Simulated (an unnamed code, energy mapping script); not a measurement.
# NiI2: exchange couplings from total energies, part 3 of 3

Wanted: the magnetic order of NiI2, its couplings and an estimate of its ordering temperature, by PBE+U (6 eV).

PBE with U = 6 eV on Ni d, ortho-atomic projectors; plane waves, U on orthogonalised atomic orbitals unless named otherwise, collinear spin, no spin–orbit coupling.

So far. Step 9 (Run 6 (compensated +−; cell C, 6 atoms)): The run ends antiferromagnetic, 12.33 meV a magnetic atom below the parallel order of its cell. Step 10 (Run 7 (parallel; cell D, 6 atoms)): The run ends ferromagnetic. For each magnetic atom its energy differs from the parallel run of the first cell by -0.05 meV, an error that one common reference would have brought in.

The database entry behind the starting cell differs from later determinations by our own check (an axis about 0.9 % short against later determinations), so it need not match the best structure at ambient conditions.

## 11. Order 8: compensated +−, cell D of 6 atoms

This order reverses 4 of the 6 neighbours at 3.89 Å, 4 of the 6 neighbours at 6.74 Å and 2 of the 6 neighbours at 6.92 Å, counted for an average magnetic atom.

input.yaml reads:

```yaml
crystal:
  lattice:
    - [-3.892, 0.0, 0.0]
    - [0.0, 6.741141744, 0.0]
    - [1.946, -1.123523624, -6.544666667]
  atoms:
    - { symbol: Ni, position: [0.0, 0.0, 0.0], spin: 2.0 }
    - { symbol: Ni, position: [0.5, 0.5, 0.0], spin: -2.0 }
    - { symbol: I, position: [0.625, 0.875, 0.25] }
    - { symbol: I, position: [0.125, 0.375, 0.25] }
    - { symbol: I, position: [0.875, 0.625, 0.75] }
    - { symbol: I, position: [0.375, 0.125, 0.75] }
magnetization:
  spin_polarized: true
kpoints:
  mp_grid: { grid: [7, 4, 7] }
hamiltonian:
  xc: pbe
  hubbard:
    sites:
      - { species: Ni, l: d, u_eff: 6.0 }
      - { site: 0, l: d, u_eff: 6.0, starting_ns: [{ spin: up, occupation_matrix: ni1_major }, { spin: down, occupation_matrix: ni1_minor }] }
      - { site: 1, l: d, u_eff: 6.0, starting_ns: [{ spin: up, occupation_matrix: ni1_minor }, { spin: down, occupation_matrix: ni1_major }] }
    projectors: ortho-atomic
    occupation_matrices:
      ni1_major:
        matrix:
          - [0.997, 0.0, 0.0, 0.0, 0.0]
          - [0.0, 0.998, 0.0, 0.0, 0.0]
          - [0.0, 0.0, 0.998, 0.0, 0.0]
          - [0.0, 0.0, 0.0, 0.997, 0.0]
          - [0.0, 0.0, 0.0, 0.0, 0.997]
      ni1_minor:
        matrix:
          - [0.995, 0.0, 0.0, 0.0, 0.0]
          - [0.0, 0.493, 0.0, 0.0, 0.34]
          - [0.0, 0.0, 0.493, 0.34, 0.0]
          - [0.0, 0.0, 0.34, 0.764, 0.0]
          - [0.0, 0.34, 0.0, 0.0, 0.764]
scf:
  occupations: { method: fermi_dirac, width: 0.05 }
output:
  eigenvalues: true
```

Command:

```
> dft run input.yaml --threads 4 --pin off --max-ram 8192MiB --backend cpu --events-out ev --progress --plain --runs-dir out
```

Numbers of over 12 decimals in the logs are rounded to 6 here.

Output:

```text
[...]
Crystal: 6 atoms, lattice volume = 171.709 Å³
Basis set: ecut = 420 eV, 3379 PW (Γ)
Bands: 65, of which v1, the nominal top of the filled ones, is band 52 counted from 1 (51 counted from 0)
Symmetry: 4 space group operations
[...]
k-points: 60 of 196
[...]
Starting moments: Σ|m| = 4 μB on 2 of 6 sites
[...]
k-point 0 ↑: bands = [... 48 lower, 7.8254, 7.8365, 8.0115, 8.0136, 9.6825, 9.7191, 11.6587, 12.0016, ... 9 higher]
  k-point 1 ↑: bands = [... 48 lower, 7.6934, 7.8614, 7.9859, 8.0009, 9.7125, 9.7511, 11.4323, 12.2990, ... 9 higher]
  k-point 2 ↑: bands = [... 48 lower, 7.8234, 7.8620, 7.9692, 8.0463, 9.7804, 9.8352, 10.9745, 12.9069, ... 9 higher]
  k-point 59 ↓: bands = [... 48 lower, 6.5680, 6.7870, 7.5030, 7.7897, 9.6495, 9.7869, 11.0489, 11.5016, ... 9 higher]
Occupation matrices written to <dir>
[key lines of the parts left out:]
SCF converged after 16 iterations
Magnetization: -0.0000 μB (52.0000 up, 52.0000 down)
Free energy (F): -41728.567000 eV
Fermi energy:    8.736984 eV
```

Elapsed: 40 s, on 4 threads of Arm Neoverse V1, shared host; peak memory 1.3 GiB; 2.6 min of CPU time.

The run ends antiferromagnetic, 0.87 meV a magnetic atom below the parallel order of its cell.

## 12. Run 9 (parallel; cell E, 9 atoms)

The parallel order again, as the reference for this cell.

input.yaml reads:

```yaml
crystal:
  lattice:
    - [1.946, -3.370570872, 0.0]
    - [-3.892, 0.0, 0.0]
    - [0.0, 0.0, -19.634000001]
  atoms:
    - { symbol: Ni, position: [0.666666667, 0.333333333, 0.666666667], spin: 2.0 }
    - { symbol: Ni, position: [0.333333333, 0.666666667, 0.333333333], spin: 2.0 }
    - { symbol: Ni, position: [0.0, 0.0, 0.0], spin: 2.0 }
    - { symbol: I, position: [0.666666667, 0.333333333, 0.416666667] }
    - { symbol: I, position: [0.333333333, 0.666666667, 0.083333333] }
    - { symbol: I, position: [0.0, 0.0, 0.75] }
    - { symbol: I, position: [0.666666667, 0.333333333, 0.916666667] }
    - { symbol: I, position: [0.333333333, 0.666666667, 0.583333333] }
    - { symbol: I, position: [0.0, 0.0, 0.25] }
magnetization:
  spin_polarized: true
kpoints:
  mp_grid: { grid: [8, 8, 2] }
hamiltonian:
  xc: pbe
  hubbard:
    sites:
      - { species: Ni, l: d, u_eff: 6.0 }
      - { site: 0, l: d, u_eff: 6.0, starting_ns: [{ spin: up, occupation_matrix: ni1_major }, { spin: down, occupation_matrix: ni1_minor }] }
      - { site: 1, l: d, u_eff: 6.0, starting_ns: [{ spin: up, occupation_matrix: ni1_major }, { spin: down, occupation_matrix: ni1_minor }] }
      - { site: 2, l: d, u_eff: 6.0, starting_ns: [{ spin: up, occupation_matrix: ni1_major }, { spin: down, occupation_matrix: ni1_minor }] }
    projectors: ortho-atomic
    occupation_matrices:
      ni1_major:
        matrix:
          - [0.997, 0.0, 0.0, 0.0, 0.0]
          - [0.0, 0.998, 0.0, 0.0, 0.0]
          - [0.0, 0.0, 0.998, 0.0, 0.0]
          - [0.0, 0.0, 0.0, 0.997, 0.0]
          - [0.0, 0.0, 0.0, 0.0, 0.997]
      ni1_minor:
        matrix:
          - [0.995, 0.0, 0.0, 0.0, 0.0]
          - [0.0, 0.493, 0.0, 0.0, 0.34]
          - [0.0, 0.0, 0.493, 0.34, 0.0]
          - [0.0, 0.0, 0.34, 0.764, 0.0]
          - [0.0, 0.34, 0.0, 0.0, 0.764]
scf:
  occupations: { method: fermi_dirac, width: 0.05 }
output:
  eigenvalues: true
```

Output:

```text
[...]
Crystal: 9 atoms, lattice volume = 257.564 Å³
Basis set: ecut = 420 eV, 5093 PW (Γ)
Bands: 98, of which v1, the nominal top of the filled ones, is band 78 counted from 1 (77 counted from 0)
Symmetry: 36 space group operations
[...]
k-points: 20 of 128
[...]
Starting moments: Σ|m| = 6 μB on 3 of 9 sites
[...]
k-point 0 ↑: bands = [... 74 lower, 7.9321, 8.0422, 8.0422, 8.2043, 8.2043, 8.2043, 8.2043, 11.8730, ... 16 higher]
  k-point 1 ↑: bands = [... 74 lower, 7.8508, 8.1212, 8.1212, 8.1212, 8.1212, 8.2351, 8.2351, 12.2816, ... 16 higher]
  k-point 2 ↑: bands = [... 74 lower, 7.5793, 7.6294, 7.6445, 7.8664, 8.0095, 8.1115, 8.2270, 12.4917, ... 16 higher]
  k-point 19 ↓: bands = [... 74 lower, 6.5837, 9.3646, 9.4153, 9.4153, 9.5897, 9.6832, 9.6832, 11.9254, ... 16 higher]
Occupation matrices written to <dir>
[key lines of the parts left out:]
SCF converged after 16 iterations
Magnetization: 6.0000 μB (81.0000 up, 75.0000 down)
Free energy (F): -62592.847958 eV
Fermi energy:    8.724520 eV
```

Wall time 24 s (4 threads); peak memory 1.4 GiB; 93 s of CPU time.

The run ends ferromagnetic. For each magnetic atom its energy differs from the parallel run of the first cell by -0.07 meV, an error that one common reference would have brought in.

## 13. Run 10 (uncompensated ++−; cell E, 9 atoms)

This order reverses 0 of the 6 neighbours at 3.89 Å, 0 of the 6 neighbours at 6.74 Å and 4 of the 6 neighbours at 6.92 Å, counted for an average magnetic atom.

Changes to input.yaml since step 12:

```diff
@@ -8,3 +8,3 @@
     - { symbol: Ni, position: [0.333333333, 0.666666667, 0.333333333], spin: 2.0 }
-    - { symbol: Ni, position: [0.0, 0.0, 0.0], spin: 2.0 }
+    - { symbol: Ni, position: [0.0, 0.0, 0.0], spin: -2.0 }
     - { symbol: I, position: [0.666666667, 0.333333333, 0.416666667] }
@@ -26,3 +26,3 @@
       - { site: 1, l: d, u_eff: 6.0, starting_ns: [{ spin: up, occupation_matrix: ni1_major }, { spin: down, occupation_matrix: ni1_minor }] }
-      - { site: 2, l: d, u_eff: 6.0, starting_ns: [{ spin: up, occupation_matrix: ni1_major }, { spin: down, occupation_matrix: ni1_minor }] }
+      - { site: 2, l: d, u_eff: 6.0, starting_ns: [{ spin: up, occupation_matrix: ni1_minor }, { spin: down, occupation_matrix: ni1_major }] }
     projectors: ortho-atomic
```

Output:

```text
[...]
Crystal: 9 atoms, lattice volume = 257.564 Å³
Basis set: ecut = 420 eV, 5093 PW (Γ)
Bands: 98, of which v1, the nominal top of the filled ones, is band 78 counted from 1 (77 counted from 0)
Symmetry: 12 space group operations
[...]
k-points: 20 of 128
[...]
Starting moments: Σ|m| = 6 μB on 3 of 9 sites
[...]
k-point 0 ↑: bands = [... 74 lower, 8.0181, 8.0987, 8.0987, 8.2120, 8.2120, 9.8820, 9.8820, 11.9362, ... 16 higher]
  k-point 1 ↑: bands = [... 74 lower, 7.9629, 8.1429, 8.1429, 8.1957, 8.1957, 9.8820, 9.8820, 12.2883, ... 16 higher]
  k-point 2 ↑: bands = [... 74 lower, 7.6267, 7.8068, 7.8616, 8.0502, 8.1869, 9.5970, 9.8456, 12.5542, ... 16 higher]
  k-point 19 ↓: bands = [... 74 lower, 6.5260, 6.9296, 7.2123, 9.3826, 9.4466, 9.6262, 9.6461, 11.7341, ... 16 higher]
Occupation matrices written to <dir>
[key lines of the parts left out:]
SCF converged after 17 iterations
Magnetization: 2.0000 μB (79.0000 up, 77.0000 down)
Free energy (F): -62592.872887 eV
Fermi energy:    8.735569 eV
```

It took 25 s on 4 threads; peak memory 1.4 GiB.

The run ends ferrimagnetic, 8.31 meV a magnetic atom below the parallel order of its cell.

## 14. The fit

Each energy difference is a sum of couplings weighted by the pairs that the order reverses. A few near shells are fitted to the differences by least squares. Energies are those extrapolated to zero occupation width, not the free energies F.

The orders side by side; each is measured from the parallel order in the same cell and on the same mesh:

```
                      order  atoms  energy (meV a magnetic atom)  moments (μB)  moments kept as typed  opposed neighbours at 3.89, 6.74, 6.92 Å
         parallel in cell A      6                          0.00          1.53                    yes                                   0, 0, 0
   compensated +− in cell A      6                          7.14          1.53                    yes                                   4, 4, 4
         parallel in cell B      9                          0.00          1.53                    yes                                   0, 0, 0
uncompensated ++− in cell B      9                         -4.88  1.52 to 1.52                    yes                                4, 0, 2.67
         parallel in cell C      6                          0.00          1.53                    yes                                   0, 0, 0
   compensated +− in cell C      6                        -12.33          1.51                    yes                                   0, 0, 6
         parallel in cell D      6                          0.00          1.53                    yes                                   0, 0, 0
   compensated +− in cell D      6                         -0.87          1.52                    yes                                   4, 4, 2
         parallel in cell E      9                          0.00          1.53                    yes                                   0, 0, 0
uncompensated ++− in cell E      9                         -8.31  1.51 to 1.52                    yes                                   0, 0, 4
```

The Heisenberg fit (each pair counts twice, positive J is ferromagnetic):

```
 pair  distance (Å)  neighbours  J (meV)
Ni–Ni          3.89           6   0.0778
Ni–Ni          6.74           6     1.09
Ni–Ni          6.92           6   -0.273
Ni–Ni          7.94           6   -0.759
```

These orders cannot tell some unfitted shells from fitted ones: the value at 3.89 Å holds J(3.89) + J(7.78), the value at 6.74 Å holds J(6.74) − J(7.78) and the value at 6.92 Å holds J(6.92) + 2 J(8.84); other unfitted shells add to the values wholly or in part. No temperature is drawn.

The script's first fit left out a shell that the energies need; these couplings were computed anew from the same energies.

## 15. Outcome

```json
{"lowest order tried": "compensated +− in cell C", "largest fitted value (a combination of shells), Ni–Ni at 6.74 Å": "1.09 meV"}
```

**Reading.** Of the orders tried, NiI2 prefers the order “compensated +− in cell C” under PBE+U (6 eV), with 0 of 6 neighbours at 3.89 Å, 0 of 6 neighbours at 6.74 Å and 6 of 6 neighbours at 6.92 Å opposed. The largest fitted value is 1.1 meV, at 6.74 Å. It is a combination of shells that these orders cannot split, so neither its size nor its sign can be laid on that pair alone. The orders also reverse pairs at 7.78 and 8.84 Å, which are not fitted, so the fitted values hold their part too. The 5 differences hold only 4 independent equations for a pair model, so the fit of 4 couplings has none to spare and its small miss tests the pair form alone. In the fitted orders moments change by up to 0.90 % against the parallel run of the same cell, so their size stays put. With a near shell that the orders cannot separate, no temperature is given.

[Logs and program files are shortened in this print: banners, set-up blocks, solver, clock and traceback lines can be left out without a mark of their own.]

[Logs are printed without paths, hosts, clocks, repeated set-up lines and the standing remarks that a program may print on its own settings, such as how far it seeks lower states.]

[Hosts, paths, dates, database ids (printed as entryN), source tags and the programs' standing remarks are cut or masked in the printed files.]

[Where a cell is said to come from a database of computed structures, the database is the Materials Project.]
